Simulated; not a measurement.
# Calculated records

```
! title: LaSi2Pt2 (P4/nmm): phonon-mediated transition temperature
! method: DFT PBEsol, scalar-relativistic, plane waves, PAW; PAW set soft_1
! program: unnamed code
! settings of one run: cutoff 420 eV, 6×6×2 k-mesh, Methfessel-Paxton occupations, smearing width 0.2 eV, 8×8×8 scattering mesh, 2×2×1 q-mesh, PAW set soft 1
! cost: 7 runs, 36 min in all on 8 threads of Arm Neoverse V1, shared host (the runs of this entry)
! notes: The q mesh has one point along an axis, so branches along it are rough. The resistivity is not converged: the component that moves most changes by 37 % between the two finest meshes at 300 K. No spin–orbit coupling, which matters for Pt. By the run’s own test λ is not converged in the fine mesh: it moves by 16 % between the two finest. The run’s transport test calls it not converged in the mesh; ρ(300 K) moves by 37 % in the component that moves most. In 1 of the runs shown, the last among them, the self-energy step met imaginary modes and the program fell back to plain Fourier phonons, a sign of a lattice near an instability that the q mesh may not hold. [rest of the remark cut]
! meshes: q 2×2×1, k 6×6×2, scattering 8×8×8
! coupling constant λ: 0.863
! log mean phonon energy ħω_log: 10.1 meV
! Allen–Dynes Tc at μ* = 0.1: 6.76 K
! Allen–Dynes Tc at μ* = 0.13: 5.55 K
! anisotropic Eliashberg Tc at μ* = 0.1: 6.51 K
! anisotropic Eliashberg Tc at μ* = 0.13: 5.47 K
CELL_PARAMETERS angstrom
4.27364 0.00000 0.00000
0.00000 4.27364 0.00000
0.00000 0.00000 9.80041
ATOMIC_POSITIONS crystal
La 0.00000 0.50000 0.25518
La 0.50000 0.00000 0.74482
Si 0.00000 0.00000 0.50000
Si 0.50000 0.50000 0.50000
Si 0.00000 0.50000 0.87040
Si 0.50000 0.00000 0.12960
Pt 0.00000 0.00000 0.00000
Pt 0.50000 0.50000 0.00000
Pt 0.00000 0.50000 0.62059
Pt 0.50000 0.00000 0.37941
```

[Logs are printed without paths, hosts, clocks, repeated set-up lines and the standing remarks that a program may print on its own settings, such as how far it seeks lower states.]

[Hosts, paths, dates, database ids (printed as entryN), source tags and the programs' standing remarks are cut or masked in the printed files.]
